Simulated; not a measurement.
# AlAs (F-43m) under biaxial strain in the (001) plane, part 3 of 3

Wanted: the shifts of the zone-centre modes of AlAs (F-43m) with strain.

DFT LDA, scalar-relativistic, plane waves, PAW; PAW set soft_1.

So far, highest optical mode at the zone centre (no LO-TO term) (cm⁻¹): step 4 (modes at rest) 358; step 6 (strain 4 %) 343.

### 7. A member of the series: biaxial strain of -4 % in the (001) plane

The cell takes a biaxial strain of -4 % in the (001) plane. The strained lengths are held, while the rest of the cell and the atoms relax.

Contents of input.yaml:

```yaml
crystal:
  lattice:
    - [0.0, 2.7018592452, 2.8970612647]
    - [2.7018592452, 0.0, 2.8970612647]
    - [2.7018592452, 2.7018592452, 0.0]
  atoms:
    - { symbol: Al, position: [0.0, 0.0, 0.0] }
    - { symbol: As, position: [0.75, 0.75, 0.75] }
  conventional_axes: [[-1, 1, 1], [1, -1, 1], [1, 1, -1]]
kpoints:
  mp_grid: { grid: [12, 12, 12] }
hamiltonian:
  xc: lda
  pseudopotentials: { kind: paw, paw: { folder: soft_1 }, xc_functional: pbe }
scf:
  occupations: { method: gaussian, width: 0.02 }
output:
  forces: true
  stress: true
  eigenvalues: true
relax:
  adjacent_minimum: "off"
  f_tol: 0.001
  max_steps: 60
  cell: { stress_tol: 0.01, fix: [a, b, gamma] }
```

The run is started by

```console
$ dft run input.yaml --threads 4 --pin off --max-ram 10240MiB --backend cpu --events-out ev --progress --plain --runs-dir out
```

Numbers of over 12 decimals in the logs are rounded to 6 here.

What it wrote:

```text
[...]
Crystal: 2 atoms, lattice volume = 42.297 Å³
Basis set: ecut = 420 eV, 821 PW (Γ)
Bands: 13, of which v1, the nominal top of the filled ones, is band 9 counted from 1 (8 counted from 0)
Symmetry: 8 space group operations
[...]
k-points: 163 of 1728 (time reversal used)
[...]
k-point 162: bands = [... 5 lower, -3.7577, 0.5362, 4.6251, 4.6251, 8.0808, 9.2567, 17.2737, 17.2737]
--- Relaxed structure (3 steps of the walk, 3 accepted, 1 SCFs on fresh bases) ---
[...]
cell:  # Å, volume = 42.6832 Å³
    - [0, 2.7018592452, 2.923492]
    - [2.7018592452, 0, 2.923492]
    - [2.7018592452, 2.7018592452, 0]
  atoms:
    - { symbol: Al, position: [0, 0, 0] }
    - { symbol: As, position: [0.750000, 0.750000, 0.750000] }
[key lines of the parts left out:]
SCF converged after 5 iterations
Free energy (F): -5287.441449 eV
Fermi energy:    7.174316 eV
P = ⅓ Tr σ = 3.4171 GPa (34.171 kbar)
```

The job ended after 22 s (4 threads of Intel Xeon at 2.50GHz (Skylake/Cascade Lake), shared host; peak memory 0.47 GiB; 80 s of CPU time).

The steps of the relaxation:

| step | energy less that of the first step (eV) | largest force component (eV/Å) | pressure (GPa) | volume (Å³) |
| --- | --- | --- | --- | --- |
| 1 | 0.0000 | 0.0000 | 4.29 | 42.30 |
| 2 | -0.0015 | 0.0000 | 3.53 | 42.63 |
| 3 | -0.0016 | 0.0000 | 3.42 | 42.68 |
| 4* | -0.0016 | 0.0000 | 3.42 | 42.68 |

Relaxation steps marked * repeat the geometry before them on a plane-wave basis chosen anew for their cell, so energy and pressure can jump there.

Forces are held to the 8 operations that the run works with; a distortion that breaks them can't arise in this run.

| conventional cell, symmetrised | before | after | change |
| --- | --- | --- | --- |
| a (Å) | 3.821 | 3.821 | +0.0 % |
| b (Å) | 3.821 | 3.821 | +0.0 % |
| c (Å) | 5.794 | 5.847 | +0.9 % |
| volume (Å³/atom) | 21.15 | 21.34 | +0.9 % |

Final coordinates:

```xyz
2
Lattice="0.0000 2.7019 2.9235 2.7019 0.0000 2.9235 2.7019 2.7019 0.0000" Properties=species:S:1:pos:R:3 pbc="T T T"
Al    0.0000    0.0000    0.0000
As    4.0528    4.0528    4.3852
```

Numbers from this step:

- pressure: 3.417 GPa
- gap on the k-mesh: 0.9728 eV
- volume per atom: 21.34 Å³

The forces vanish by symmetry.

### 8. Zone-centre modes of the member: biaxial strain of -4 % in the (001) plane

The zone-centre modes follow for biaxial strain of -4 % in the (001) plane, with the response to a field.

input.yaml, the sections that differ from step 7:

```yaml
crystal:
  lattice:
    - [0.0, 2.7018592452, 2.923492425]
    - [2.7018592452, 0.0, 2.923492425]
    - [2.7018592452, 2.7018592452, 0.0]
  atoms:
    - { symbol: Al, position: [0.0, 0.0, 0.0] }
    - { symbol: As, position: [0.75, 0.75, 0.75] }
scf:
  occupations: { method: fixed }
output:
  eigenvalues: true
phonons:
  method: dfpt
  dielectric: true
  rigid_motions: translations
# kpoints, hamiltonian: as in step 7
# relax: removed
```

What it wrote:

```text
[...]
Crystal: 2 atoms, lattice volume = 42.683 Å³
Basis set: ecut = 420 eV, 821 PW (Γ), exchange–correlation on 54×54×54 points (8 copies of the dense FFT grid, shifted against one another)
Bands: 13, of which v1, the nominal top of the filled ones, is band 9 counted from 1 (8 counted from 0)
Symmetry: 8 space group operations
k-points: 868 of 1728 (irreducible under 1 space group operation, time reversal used)
[...]
optical modes at Γ + LO–TO along q̂ = [1.0000, 0.0000, 0.0000]:
      ω (cm⁻¹)  modes    IR ((D/Å)²/amu)
[...]
optical modes at Γ + LO–TO along q̂ = [0.0000, 1.0000, 0.0000]:
      ω (cm⁻¹)  modes    IR ((D/Å)²/amu)
[...]
381.91      1             6.5283
        402.88      1             4.7655
  optical modes at Γ + LO–TO along q̂ = [0.0000, 0.0000, 1.0000]:
      ω (cm⁻¹)  modes    IR ((D/Å)²/amu)
        369.45      2             9.5310
        423.63      1             6.5283
[key lines of the parts left out:]
SCF converged after 8 iterations
Free energy (F): -5287.441449 eV
Fermi energy:    6.687921 eV
```

Wall time 3.7 min (4 threads); peak memory 1.9 GiB; 13 min of CPU time.

Numbers from this step:

| Item | Value |
| --- | --- |
| sum-rule residual before enforcement | 7.80e-5 eV/Å² |
| miss of the charge sum rule | 8.21e-4 e |
| estimated error of the dielectric tensor | 0.02728 |
| estimated error of the Born charges | 0.01659 e |
| highest optical mode at the zone centre (no LO-TO term) | 381.9 cm⁻¹ |
| lowest optical zone-centre mode | 369.4 cm⁻¹ |
| mean high-frequency dielectric constant | 9.385 |
| largest Born charge (third of the trace) | 2.139 e |
| mean static dielectric constant | 11.29 |
| top of the zone-centre spectrum with the field | 423.6 cm⁻¹ |

Without the LO-TO term. Patterns of degenerate modes are one choice out of their space. The modes at Γ (shares of kinetic energy by element, %):

| mode | frequency (cm⁻¹) | symmetry | Al % | As % |
| --- | --- | --- | --- | --- |
| 1 | 0.0 | acoustic | 26 | 74 |
| 2 | 0.0 | acoustic | 26 | 74 |
| 3 | 0.0 | acoustic | 26 | 74 |
| 4 | 369.4 | E | 74 | 26 |
| 5 | 369.4 | E | 74 | 26 |
| 6 | 381.9 | B2 | 74 | 26 |

Transverse modes. Lines of the infrared spectrum (strongest = 100):

| position (cm⁻¹) | label | relative intensity |
| --- | --- | --- |
| 370 | E | 100 |
| 382 | B2 | 68 |

Without the LO-TO term the lowest optical mode is real, 369 cm⁻¹, and the highest lies at 381.9 cm⁻¹.

The log warns of the k mesh: “the force constants stand on the 12×12×12 k-mesh, whose period is 13.60 times the interband length at k = (0.0000, 0.0000, 0.0000), direct gap 2.123 eV, under 14: take them and everything formed from them as unconverged”. So the frequencies of this run count as unconverged too.

### 9. All members side by side

The members are set side by side, also those not shown above.

Stress is positive in compression; energies are extrapolated to zero smearing, and E0 is that at rest; the axis is the normal of the plane; the edges not held and the atoms are relaxed in each cell. State of the crystal along the series:

| strain (%) | in-plane stress (GPa) | free strain along [001] (%) | E - E0 (meV/atom) | gap on mesh (eV) | ε∞ along the axis | ε∞ across the axis, mean | ε0 along the axis | ε0 across the axis, mean | largest Born charge in size, a third of the trace (e) | top mode with the field, highest of q along x, y and z (cm⁻¹) |
| --- | --- | --- | --- | --- | --- | --- | --- | --- | --- | --- |
| -4 | 5.123 | 3.875 | 27.22 | 0.9728 | 9.709 | 9.223 | 11.95 | 10.97 | 2.139 | 423.6 |
| -3 | 3.714 | 2.936 | 14.98 | 1.066 | 9.605 | 9.246 | 11.78 | 11.04 | 2.138 | 416.2 |
| -2 | 2.395 | 1.978 | 6.514 | 1.155 | 9.526 | 9.29 | 11.64 | 11.14 | 2.139 | 408.9 |
| -1 | 1.16 | 0.9996 | 1.597 | 1.241 | 9.47 | 9.354 | 11.52 | 11.27 | 2.142 | 401.7 |
| 0 | 0.004054 | 0 | 0 | 1.325 | 9.438 | 9.438 | 11.44 | 11.44 | 2.148 | 394.5 |
| 1 | -1.08 | -1.02 | 1.516 | 1.214 | 9.433 | 9.545 | 11.38 | 11.64 | 2.157 | 391.9 |
| 2 | -2.089 | -2.075 | 5.933 | 1.109 | 9.453 | 9.675 | 11.35 | 11.87 | 2.167 | 389.1 |
| 3 | -3.031 | -3.16 | 13.05 | 1.011 | 9.503 | 9.831 | 11.35 | 12.15 | 2.181 | 386.1 |
| 4 | -3.911 | -4.279 | 22.69 | 0.9188 | 9.584 | 10.02 | 11.38 | 12.48 | 2.198 | 383 |

Without the LO-TO term; optical modes are counted from below at rest and tracked from member to member by their patterns, and modes that stay within 0.3 cm⁻¹ of each other stand once; labels, where given, are those at rest; the edges not held and the atoms are relaxed in each cell. Optical modes along the series:

| strain (%) | optical mode 1 T2, singlet (cm⁻¹) | optical mode 2 T2, doublet (cm⁻¹) |
| --- | --- | --- |
| -4 | 381.9 | 369.4 |
| -3 | 375.9 | 367.1 |
| -2 | 369.9 | 364.5 |
| -1 | 364.1 | 361.6 |
| 0 | 358.4 | 358.4 |
| 1 | 352.7 | 354.9 |
| 2 | 347.1 | 351.2 |
| 3 | 341.6 | 347.2 |
| 4 | 336.2 | 343.1 |

Value and slope at zero strain of a cubic (a lower polynomial where under five rows exist) through the rows within 2 % of rest. Slopes at rest:

| mode | frequency (cm⁻¹) | shift per percent of strain (cm⁻¹) | shift per GPa of compressive stress (cm⁻¹) |
| --- | --- | --- | --- |
| optical mode 1 T2, singlet | 358.3 | -5.71 | 5.1 |
| optical mode 2 T2, doublet | 358.3 | -3.34 | 2.98 |

### 10. Outcome

* members: 9
* highest optical mode at the zone centre (no LO-TO term), at rest: 358.4 cm⁻¹
* biaxial modulus in the (001) plane: 112 GPa
* optical mode 1 T2, singlet, shift per percent: -5.71 cm⁻¹
* optical mode 2 T2, doublet, shift per percent: -3.34 cm⁻¹

In words: The stress changes by 1.12 GPa for each percent, a biaxial modulus of 112 GPa in the (001) plane. For each percent the free edge responds with -1.01 %. The strain lowers the symmetry: the level at 358.4 cm⁻¹ splits, into 381.9 and 369.4 cm⁻¹ at -4 %. The fastest shift in the table of slopes is -5.7 cm⁻¹ for each percent (optical mode 1 T2, singlet), or 5.1 cm⁻¹ for each GPa of compressive stress. For small strain, the measured shift of a line that Raman or infrared light can see, divided by its slope, estimates the stress, if the state of stress is of this kind. For infrared-active modes these slopes hold for the transverse lines; longitudinal ones carry the field and shift otherwise. With the field response the log warns that the k mesh is coarse for the force constants too, so the frequencies are to be taken as unconverged. These are harmonic frequencies at zero temperature: anharmonic shifts, linewidths and thermal expansion are left out. The PAW files were made for PBE; the program adapts parts of them to the functional of the run, but their partial waves stay those of PBE, an approximation that was not tested in this session. Only the zone centre was solved, so an instability at another wavevector cannot show here.

[Logs are printed without paths, hosts, clocks, repeated set-up lines and the standing remarks that a program may print on its own settings, such as how far it seeks lower states.]

[Hosts, paths, dates, database ids (printed as entryN), source tags and the programs' standing remarks are cut or masked in the printed files.]
